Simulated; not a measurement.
# Si_O (0) in a 80-atom cell of Al2O3 (R-3c)

One charge state (0) of a substitutional impurity in Al2O3 (R-3c), run in a cell of 80 host atoms with 1 O taken out and 1 Si put in.

Method: plane-wave PAW DFT, PBEsol; relaxation and single points of a defect supercell.

## 1. The starting structure

The cell holds 80 atoms: 32 Al, 47 O and 1 Si. Its edges and angles: a = 10.278 Å, b = 10.278 Å, c = 10.278 Å, α = 55.3°, β = 55.3°, γ = 55.3°. It derives from Al2O3 (space group R-3c). Nearest the centre at fractional (0.625, 0.278, 0.472): Si49 at 0.00 Å, Al2 at 1.86 Å, Al41 at 1.86 Å, Al53 at 1.97 Å, Al54 at 1.97 Å, O16 at 2.53 Å, O80 at 2.53 Å, O58 at 2.62 Å.

As a file:

```xyz
80
Lattice="4.7733 2.7559 8.6752 -4.7733 2.7559 8.6752 0.0000 -5.5117 8.6752" Properties=species:S:1:pos:R:3 pbc="T T T"
Al    0.0000    0.0000    8.4317
Al    0.0000    0.0000   11.0876
Al    0.0000    0.0000    1.9253
Al    0.0000    0.0000    4.5811
O     0.9268   -1.3779    5.4220
O     1.6567    0.1137    7.5908
O    -1.6567   -0.1137    5.4220
O     0.7299    1.4916    5.4220
O    -0.7299   -1.4916    7.5908
O    -0.9268    1.3779    7.5908
Al    0.0000   -2.7559   12.7694
Al    0.0000   -2.7559   15.4252
Al    0.0000   -2.7559    6.2629
Al    0.0000   -2.7559    8.9188
O     0.9268   -4.1338    9.7597
O     1.6567   -2.6422   11.9285
O    -1.6567   -2.8696    9.7597
O     0.7299   -1.2642    9.7597
O    -0.7299   -4.2475   11.9285
O    -0.9268   -1.3779   11.9285
Al   -2.3867    1.3779   12.7694
Al   -2.3867    1.3779   15.4252
Al   -2.3867    1.3779    6.2629
Al   -2.3867    1.3779    8.9188
O    -1.4598    0.0000    9.7597
O    -0.7299    1.4916   11.9285
O    -4.0434    1.2642    9.7597
O    -1.6567    2.8696    9.7597
O    -3.1166   -0.1137   11.9285
O    -3.3135    2.7559   11.9285
Al   -2.3867   -1.3779   17.1070
Al   -2.3867   -1.3779   19.7628
Al   -2.3867   -1.3779   10.6005
Al   -2.3867   -1.3779   13.2564
O    -1.4598   -2.7559   14.0973
O    -0.7299   -1.2642   16.2661
O    -4.0434   -1.4916   14.0973
O    -1.6567    0.1137   14.0973
O    -3.1166   -2.8696   16.2661
O    -3.3135    0.0000   16.2661
Al    2.3867    1.3779   12.7694
Al    2.3867    1.3779   15.4252
Al    2.3867    1.3779    6.2629
Al    2.3867    1.3779    8.9188
O     3.3135    0.0000    9.7597
O     4.0434    1.4916   11.9285
O     0.7299    1.2642    9.7597
O     3.1166    2.8696    9.7597
Si    1.6567   -0.1137   11.9285
O     1.4598    2.7559   11.9285
Al    2.3867   -1.3779   17.1070
Al    2.3867   -1.3779   19.7628
Al    2.3867   -1.3779   10.6005
Al    2.3867   -1.3779   13.2564
O     3.3135   -2.7559   14.0973
O     4.0434   -1.2642   16.2661
O     0.7299   -1.4916   14.0973
O     3.1166    0.1137   14.0973
O     1.6567   -2.8696   16.2661
O     1.4598    0.0000   16.2661
Al    0.0000    2.7559   17.1070
Al    0.0000    2.7559   19.7628
Al    0.0000    2.7559   10.6005
Al    0.0000    2.7559   13.2564
O     0.9268    1.3779   14.0973
O     1.6567    2.8696   16.2661
O    -1.6567    2.6422   14.0973
O     0.7299    4.2475   14.0973
O    -0.7299    1.2642   16.2661
O    -0.9268    4.1338   16.2661
Al    0.0000    0.0000   21.4446
Al    0.0000    0.0000   24.1004
Al    0.0000    0.0000   14.9382
Al    0.0000    0.0000   17.5940
O     0.9268   -1.3779   18.4349
O     1.6567    0.1137   20.6037
O    -1.6567   -0.1137   18.4349
O     0.7299    1.4916   18.4349
O    -0.7299   -1.4916   20.6037
O    -0.9268    1.3779   20.6037
```

The host's dielectric constants go in as inputs: (3.29, 3.29, 3.26) for the electrons alone, (9.66, 9.66, 11.75) with the ions, from a response run on this crystal (DFPT, PBEsol) at that run's own cell.

The cell's shortest repeat is 9.5 Å.

The run is spin-polarised, with the moment locked to 2 μB.

## 2. Geometry, PBEsol

Each atom starts 0.05 Å or so off its site in a random direction: a symmetric start keeps its symmetry, and would miss off-centre moves and Jahn–Teller distortions. Forces are taken at one point at (¼, ¼, ¼). The moment is locked at 2 μB to get this spin state; other moments, where tried, are runs of their own.

q0_M2.relax/input.yaml

```yaml
crystal:
  lattice:
    - [2.38665266, 1.37793456, 4.33762254]
    - [-2.38665266, 1.37793456, 4.33762254]
    - [0.0, -2.75586912, 4.33762254]
  atoms:
    - { symbol: Al, position: [0.6479532, 0.6479532, 0.6479532] }
    - { symbol: Al, position: [0.8520468, 0.8520468, 0.8520468] }
    - { symbol: Al, position: [0.1479532, 0.1479532, 0.1479532] }
    - { symbol: Al, position: [0.3520468, 0.3520468, 0.3520468] }
    - { symbol: O, position: [0.44416831, 0.05583169, 0.75] }
    - { symbol: O, position: [0.94416831, 0.25, 0.55583169] }
    - { symbol: O, position: [0.05583169, 0.75, 0.44416831] }
    - { symbol: O, position: [0.75, 0.44416831, 0.05583169] }
    - { symbol: O, position: [0.25, 0.55583169, 0.94416831] }
    - { symbol: O, position: [0.55583169, 0.94416831, 0.25] }
  supercell: [2, 2, 2]
  defects: [{ substitution: { at: 48, symbol: Si } }]
basis:
  ecutwfc: 420
  xc_grid: 2
hamiltonian:
  xc: pbesol
  pseudopotentials: { kind: paw, paw: { folder: soft_1 }, xc_functional: pbe }
kpoints:
  mp_grid: { grid: [1, 1, 1], shift: [0.25, 0.25, 0.25] }
magnetization:
  spin_polarized: true
  initial_magnetization: 2
  spin_locking: { lock_magnetization: hard }
scf:
  occupations: { method: fixed }
  max_iter: 80
output:
  forces: true
  charged_corrections: { epsilon: [3.29, 3.29, 3.26], static_epsilon: [9.66, 9.66, 11.75] }
relax:
  f_tol: 0.02
  max_steps: 80
  random_displacement: { amplitude: 0.05, seed: 8100 }
checkpoint:
  write: "../q0_M2.relax.run"
  compress: false
  write_wavefunctions: true
  write_every: 100000
```

Run with:

```
dft run input.yaml --threads 4 --pin off --max-ram 7536MiB --backend cpu --events-out ev --progress --plain --runs-dir out
```

Numbers of over 12 decimals in the logs are rounded to 6 here.

Output:

```text
[... repeated set-up lines and file paths are left out, and long positions are rounded to six places ...]
Engine: dft, x86_64-unknown-linux-gnu
Pseudopotentials: kind: paw
Pseudopotential: Al, paw, valence charge 3, recommended cutoff 420 eV (normal), soft_1/Al.paw
Pseudopotential: O, paw, valence charge 6, recommended cutoff 420 eV (normal), soft_1/O.paw
Pseudopotential: Si, paw, valence charge 4, recommended cutoff 420 eV (normal), soft_1/Si.paw
Functional definition: PBEsol
  exchange = pbesol_x
  correlation = pbesol_c
Crystal: 80 atoms, lattice volume = 684.717 Å³
Basis set: ecut = 420 eV, 13355 PW (Γ), exchange–correlation on 144×144×144 points (8 copies of the dense FFT grid, shifted against one another)
Bands: 272, of which v1, the nominal top of the filled ones, is band 191 counted from 1 (190 counted from 0)
Symmetry: 1 space group operations
k-points: 1
Non-local potential: Al, projectors of the file, l = 0: 2, l = 1: 2, l = 2: 1
Non-local potential: O, projectors of the file, l = 0: 2, l = 1: 2, l = 2: 1
Non-local potential: Si, projectors of the file, l = 0: 2, l = 1: 2, l = 2: 1
PAW form: soft (Blöchl's): semilocal exchange-correlation on the pseudo side does not see the compensation charge
PAW frozen core: Al, regenerated for the run's functional, and the local potential with it (the file was generated under x = pbe(κ = 0.804, μ = 0.219515), c = pbe(β = 0.066725))
PAW frozen core: O, regenerated for the run's functional, and the local potential with it (the file was generated under x = pbe(κ = 0.804, μ = 0.219515), c = pbe(β = 0.066725))
PAW frozen core: Si, regenerated for the run's functional, and the local potential with it (the file was generated under x = pbe(κ = 0.804, μ = 0.219515), c = pbe(β = 0.066725))
PAW one-centre angular grid: Al, 110 points (default); XC on 64 Gauss nodes
PAW one-centre angular grid: O, 110 points (default); XC on 64 Gauss nodes
PAW one-centre angular grid: Si, 110 points (default); XC on 64 Gauss nodes
Initial density: superposition of atomic densities (chi_scale 0.1, normalization cell, long waves kept (reshape's long-wave potential 0.44 eV rms))
Starting moments: Σ|m| = 2 μB on 80 of 80 sites
Initial wavefunctions: pseudopotential atomic-orbital guess
Functional: x = pbesol(κ = 0.804, μ = 0.123457), c = pbesol(β = 0.046)
SCF iter   1: F=—  HF=-43900.535786 eV  |F-HF|=—  |Δ(HF+E_count)|=         —  Δρ=5.77e-2 (↑5.77e-2 ↓5.58e-2)  dr2=9.81e1  dr2_m=1.91e-1  M=2.000 μB ∫|m|=2.010 μB  β_m=0.30  ethr=3.10e-3  ⟨swp⟩=6.0  Hψ=1707  notcnv=0  defer=152
preconditioner: auto → Resta (q_TF=auto, 2.475 Å⁻¹)  ε∞=3.4  [insulator: Δε(μ)=0.048 eV  Ē_g=17.846 eV  n_scr=174 (ndim 8)  ℏωp=27.7 eV  f_vac=0.000  ε∞_Penn≈3.4]
spin=Collinear: Resta preconditioning applied to the charge; magnetization (m = ρ↑ − ρ↓) channel mixes plain (no charge-response kernel on spin).
SCF iter   2: F=—  HF=-43880.383042 eV  |F-HF|=—  |Δ(HF+E_count)|=    2.02e1  Δρ=3.03e-2 (↑3.03e-2 ↓2.92e-2)  dr2=2.86e1  dr2_m=1.97e-1  M=2.000 μB ∫|m|=2.039 μB  β_m=0.46  ethr=3.10e-3  ⟨swp⟩=3.0  Hψ=916  notcnv=0  defer=156
SCF iter   3: F=—  HF=-43872.456009 eV  |F-HF|=—  |Δ(HF+E_count)|=    7.93e0  Δρ=1.19e-2 (↑1.19e-2 ↓1.13e-2)  dr2=2.28e0  dr2_m=3.63e-2  M=2.000 μB ∫|m|=2.071 μB  β_m=0.65  ethr=3.10e-3  ⟨swp⟩=3.0  Hψ=1115  notcnv=0  defer=153
SCF iter   4: F=—  HF=-43872.095089 eV  |F-HF|=—  |Δ(HF+E_count)|=   3.61e-1  Δρ=4.08e-3 (↑3.84e-3 ↓4.08e-3)  dr2=3.21e-1  dr2_m=1.97e-3  M=2.000 μB ∫|m|=2.072 μB  β_m=0.57  ethr=5.97e-4  ⟨swp⟩=2.5  Hψ=854  notcnv=0  defer=158
SCF iter   5: F=—  HF=-43872.032100 eV  |F-HF|=—  |Δ(HF+E_count)|=   6.30e-2  Δρ=1.05e-3 (↑9.52e-4 ↓1.05e-3)  dr2=2.79e-2  dr2_m=6.27e-4  M=2.000 μB ∫|m|=2.073 μB  β_m=0.75  ethr=8.40e-5  ⟨swp⟩=2.0  Hψ=711  notcnv=0  defer=158
SCF iter   6: F=—  HF=-43872.032806 eV  |F-HF|=—  |Δ(HF+E_count)|=   7.06e-4  Δρ=3.33e-4 (↑3.22e-4 ↓3.33e-4)  dr2=1.99e-3  dr2_m=2.29e-5  M=2.000 μB ∫|m|=2.072 μB  β_m=0.72  ethr=7.31e-6  ⟨swp⟩=3.0  Hψ=687  notcnv=0  defer=158
SCF iter   7: F=—  HF=-43872.033511 eV  |F-HF|=—  |Δ(HF+E_count)|=   7.05e-4  Δρ=1.26e-4 (↑1.22e-4 ↓1.26e-4)  dr2=3.12e-4  dr2_m=5.67e-6  M=2.000 μB ∫|m|=2.072 μB  β_m=0.73  ethr=5.21e-7  ⟨swp⟩=2.0  Hψ=827  notcnv=0  defer=158
SCF iter   8: F=—  HF=-43872.033567 eV  |F-HF|=—  |Δ(HF+E_count)|=   5.58e-5  Δρ=5.60e-5 (↑5.38e-5 ↓5.60e-5)  dr2=6.68e-5  dr2_m=6.60e-7  M=2.000 μB ∫|m|=2.072 μB  β_m=0.76  ethr=8.17e-8  ⟨swp⟩=2.0  Hψ=744  notcnv=0  defer=158
SCF iter   9: F=-43872.033585 eV  HF=-43872.033585 eV  |F-HF|=2.16e-8  |Δ(HF+E_count)|=   1.84e-5  Δρ=1.52e-5 (↑1.40e-5 ↓1.52e-5)  dr2=5.73e-6  dr2_m=8.03e-8  M=2.000 μB ∫|m|=2.072 μB  ethr=2.62e-9  ⟨swp⟩=2.0  Hψ=1612  notcnv=0
SCF 1 converged in 9 iterations: F = -43872.033585 eV  dr2 = 5.73e-6
  greatest PAW one-centre occupation: 0.862 electrons in one spin orbital (limit 2), on the O atom at site 15 (counted from 0), in its partial waves of l = 0
relax step   1: F+E_penalty+E_count = -43872.03358545 eV  Δ(F+E_penalty+E_count) = +0.000e0 eV  max|allowed force component| = 1.068e1 eV/Å  Δτ_max = 0.0000 Å  (9 SCF iters, dr2 threshold 1.00e-5 eV, accepted)
[... the SCF cycles and remarks between the steps are left out from here to the last step ...]
relax step   2: F+E_penalty+E_count = -43877.52094275 eV  Δ(F+E_penalty+E_count) = -5.487e0 eV  max|allowed force component| = 3.414e0 eV/Å  Δτ_max = 0.1977 Å  (6 SCF iters, dr2 threshold 1.00e-4 eV, accepted)
relax step   3: F+E_penalty+E_count = -43879.58048872 eV  Δ(F+E_penalty+E_count) = -2.060e0 eV  max|allowed force component| = 8.957e-1 eV/Å  Δτ_max = 0.2000 Å  (6 SCF iters, dr2 threshold 1.00e-4 eV, accepted)
relax step   4: F+E_penalty+E_count = -43879.71353854 eV  Δ(F+E_penalty+E_count) = -1.330e-1 eV  max|allowed force component| = 2.550e-1 eV/Å  Δτ_max = 0.0393 Å  (5 SCF iters, dr2 threshold 5.52e-5 eV, accepted)
relax step   5: F+E_penalty+E_count = -43879.72239217 eV  Δ(F+E_penalty+E_count) = -8.854e-3 eV  max|allowed force component| = 5.756e-2 eV/Å  Δτ_max = 0.0055 Å  (5 SCF iters, dr2 threshold 4.48e-6 eV, accepted)
SCF iter   1: F=—  HF=-43879.723757 eV  |F-HF|=—  |Δ(HF+E_count)|=         —  Δρ=2.24e-4 (↑2.21e-4 ↓2.24e-4)  dr2=1.15e-3  dr2_m=3.28e-5  M=2.000 μB ∫|m|=2.075 μB  β_m=0.30  ethr=8.92e-6  ⟨swp⟩=5.0  Hψ=1029  notcnv=0  defer=158
SCF iter   2: F=—  HF=-43879.723590 eV  |F-HF|=—  |Δ(HF+E_count)|=   1.66e-4  Δρ=1.55e-4 (↑1.54e-4 ↓1.55e-4)  dr2=5.30e-4  dr2_m=1.73e-5  M=2.000 μB ∫|m|=2.075 μB  β_m=0.61  ethr=3.01e-7  ⟨swp⟩=1.5  Hψ=563  notcnv=0  defer=158
SCF iter   3: F=—  HF=-43879.723456 eV  |F-HF|=—  |Δ(HF+E_count)|=   1.34e-4  Δρ=3.62e-5 (↑3.43e-5 ↓3.62e-5)  dr2=2.40e-5  dr2_m=6.84e-7  M=2.000 μB ∫|m|=2.075 μB  β_m=0.60  ethr=1.39e-7  ⟨swp⟩=2.0  Hψ=684  notcnv=0  defer=155
SCF iter   4: F=—  HF=-43879.723909 eV  |F-HF|=—  |Δ(HF+E_count)|=   4.53e-4  Δρ=1.24e-5 (↑1.02e-5 ↓1.24e-5)  dr2=2.09e-6  dr2_m=1.20e-7  M=2.000 μB ∫|m|=2.075 μB  β_m=0.73  ethr=6.29e-9  ⟨swp⟩=2.5  Hψ=714  notcnv=0  defer=150
SCF iter   5: F=—  HF=-43879.723910 eV  |F-HF|=—  |Δ(HF+E_count)|=   1.29e-7  Δρ=3.39e-6 (↑3.39e-6 ↓3.27e-6)  dr2=2.14e-7  dr2_m=8.51e-9  M=2.000 μB ∫|m|=2.075 μB  β_m=0.70  ethr=5.48e-10  ⟨swp⟩=2.0  Hψ=714  notcnv=0  defer=150
iter 6 did not close the SCF: its close was put off for a magnetic moment that had not settled (scf_convergence_deferred on its scf_iter line)
SCF iter   6: F=-43879.723910 eV  HF=-43879.723910 eV  |F-HF|=6.20e-9  |Δ(HF+E_count)|=   1.03e-8  Δρ=1.36e-6 (↑1.12e-6 ↓1.36e-6)  dr2=2.51e-8  dr2_m=1.80e-9  M=2.000 μB ∫|m|=2.075 μB  β_m=0.73  ethr=2.62e-11  ⟨swp⟩=4.0  Hψ=1326  notcnv=0
SCF iter   7: F=-43879.723910 eV  HF=-43879.723910 eV  |F-HF|=7.28e-11  |Δ(HF+E_count)|=   2.66e-9  Δρ=3.34e-7 (↑3.34e-7 ↓3.29e-7)  dr2=2.03e-9  dr2_m=1.59e-10  M=2.000 μB ∫|m|=2.075 μB  ethr=6.58e-12  ⟨swp⟩=1.0  Hψ=1263  notcnv=0
SCF 6 converged in 7 iterations: F = -43879.723910 eV  dr2 = 2.03e-9
relax step   6: F+E_penalty+E_count = -43879.72390960 eV  Δ(F+E_penalty+E_count) = -1.517e-3 eV  max|allowed force component| = 1.756e-2 eV/Å  Δτ_max = 0.0099 Å  (7 SCF iters, accepted)
NSCF: frozen V_eff on 1 k-points
the band table was solved once a step of the walk had ended and its energy, with any forces and stress, was formed, with the checks that follow a solve (2842 applications of the Hamiltonian). They found nothing against the state; [...]
SCF converged after 7 iterations
Stability checked in part: among states of this total moment the steps that led to this state did not find it unstable. No probe was made; neither looks for a lower state of another moment (fixed_total_moment; see scf.lower_state_search)
Magnetization: 2.0000 μB (192.0000 up, 190.0000 down)
Absolute magnetization: 2.0791 μB (∫|ρ↑−ρ↓|, with the PAW one-centre terms)
Spin contamination: 0.0053 ħ² per cell (⟨S²⟩ above its minimum at these occupations)
Per-site moments (μB) at R_I (Å): [(0.000133245, 0.754623), (0.00623746, 0.728480), (-1.37202426276295e-5, 0.763272), [... 77 left out ...]
Free energy (F): -43879.723910 eV
Harris-Foulkes:  -43879.723910 eV  (|F-HF|=7.28e-11)
Internal energy: -43879.723910 eV  (E = F + TS)
E sigma→0 (E₀):  -43879.723910 eV
Fermi energy:    11.177165 (↑ 11.177165, ↓ 10.655315) eV
--- Per-component energies (eV) ---
  E_band       = 519.915524
  E_kinetic    = 8990.841619
  E_local      = -15601.525620  (includes V_loc(G=0)·N_el)
  E_nonlocal   = 2810.061819
  E_hartree    = 5945.695047
  E_xc         = -4674.062854
  E_vxc        = -5382.299505  (∫ρ·V_xc dr)
  E_paw        = -22524.174568  (= ΣΔE_a)
  E_vpaw       = -2188.589620  (= ΣTr[D̂ρ^β])
  E_aug_tail   = 0.037310  (compensation charges beyond the density's cutoff)
  E_ewald      = -18828.899206
  E_core_change = 2.302543  (= ΣΔE_core)
  E_smearing   = -0.000000  (= −TS)
  E_closure    = 0.000000  (closes the sum)
  Σ components = -43879.723910   (vs F -43879.723910, Δ=0.00e0)
--- Forces (eV/Å), atoms counted from 1 ---
  atom   1  Al    -0.00191193    -0.00197816     0.00202593
  atom   2  Al     0.00734796     0.00540677    -0.00501297
  [... 13 atoms left out ...]
  atom  16  O      0.00724574     0.00386022     0.00458217
  [... 1 atom left out ...]
  atom  18  O     -0.00121578    -0.00471815    -0.00563945
  [... 22 atoms left out ...]
  atom  41  Al    -0.00852625    -0.00014915     0.00259953
  [... 3 atoms left out ...]
  atom  45  O     -0.00539997    -0.00418554     0.00229203
  [... 3 atoms left out ...]
  atom  49  Si    -0.00571582     0.01070775     0.00292327
  [... 3 atoms left out ...]
  atom  53  Al    -0.01755779    -0.00360326     0.00016230
  atom  54  Al     0.01078080     0.01395418     0.00123556
  [... 3 atoms left out ...]
  atom  58  O      0.00196398    -0.00332335     0.00347699
  [... 21 atoms left out ...]
  atom  80  O     -0.01047658    -0.00474965    -0.00613564
  max |Σ_I F_I| component: 8.29e-6 eV/Å
--- Band table (eV) ---
  k-point 0 ↑: bands = ["-11.4954", "-10.9835", "-10.6076", "-10.5612", [... 264 left out ...] "20.6083", "20.6125", "20.7233", "20.7822"]
  k-point 0 ↓: bands = ["-11.4853", "-10.9732", "-10.6010", "-10.5560", [... 264 left out ...] "20.6350", "20.6393", "20.7418", "20.7987"]
--- Relaxed structure (6 steps of the walk, 6 accepted, 0 SCFs on fresh bases) ---
  F+E_penalty+E_count = -43879.72390960 eV   max|allowed force component| = 1.756e-2 eV/Å
  atoms:
    - { symbol: Al, position: [0.322501, 0.318369, 0.323713] }
    - { symbol: Al, position: [0.381370, 0.453863, 0.426362] }
    [... 13 atoms left out ...]
    - { symbol: O, position: [0.469063, 0.120283, 0.781872] }
    [... 1 atom left out ...]
    - { symbol: O, position: [0.360329, 0.219641, 0.530151] }
    [... 22 atoms left out ...]
    - { symbol: Al, position: [0.869311, 0.323442, 0.296311] }
    [... 3 atoms left out ...]
    - { symbol: O, position: [0.719170, 0.025170, 0.378326] }
    [... 3 atoms left out ...]
    - { symbol: Si, position: [0.625340, 0.302268, 0.447494] }
    [... 3 atoms left out ...]
    - { symbol: Al, position: [0.555356, 0.067599, 0.583284] }
    - { symbol: Al, position: [0.695391, 0.166567, 0.682148] }
    [... 3 atoms left out ...]
    - { symbol: O, position: [0.890478, 0.219725, 0.530153] }
    [... 21 atoms left out ...]
    - { symbol: O, position: [0.781745, 0.967922, 0.629562] }
```

Wall time 40 s (4 threads of Intel Xeon Gold 6455B (Sapphire Rapids), shared host); peak memory 2.3 GiB; 2.6 min of CPU time.

Step by step:

```
step  energy less that of the first step (eV)  largest force component (eV/Å)
   1                                   0.0000                         10.6772
   2                                  -5.4874                          3.4145
   3                                  -7.5469                          0.8957
   4                                  -7.6800                          0.2550
   5                                  -7.6888                          0.0576
   6                                  -7.6903                          0.0176
```

The atoms that moved most (Å, from the sites as typed, ahead of the random displacement, the mean shift of all atoms taken out):

```
atom      dx      dy      dz  length
 Al2  -0.351  -0.045  -0.145   0.382
Al41   0.214   0.279   0.147   0.381
Si49  -0.119   0.207  -0.001   0.238
Al53  -0.063  -0.117  -0.138   0.192
Al54   0.133  -0.004   0.137   0.191
  O7   0.118   0.087   0.071   0.163
 O25  -0.135  -0.059  -0.070   0.163
 O58   0.081   0.027   0.131   0.156
```

The largest force component ends at 0.0176 eV/Å, within the tolerance of 0.02 eV/Å. The energy fell by 7.69 eV, counted from the randomly displaced start.

Neighbours of Si49 at the end:

```
atom  distance (Å)
 Al2         2.134
Al41         2.134
Al53         2.299
Al54         2.299
 O47         2.701
 O65         2.702
 O50         2.761
 O26         2.762
 O16         2.778
 O80         2.779
 O45         2.819
 O57         2.820
```

(Continued in part 2 of 2.)

[Logs are printed without paths, hosts, clocks, repeated set-up lines and the standing remarks that a program may print on its own settings, such as how far it seeks lower states.]

[Hosts, paths, dates, database ids (printed as entryN), source tags and the programs' standing remarks are cut or masked in the printed files.]

[A defect's name tells the site on which it was built; relaxed atoms can leave that site.]

[For some hosts the program warned that the k-mesh of the response run may be too coarse for force constants and the static dielectric constant; such warnings are not shown here.]
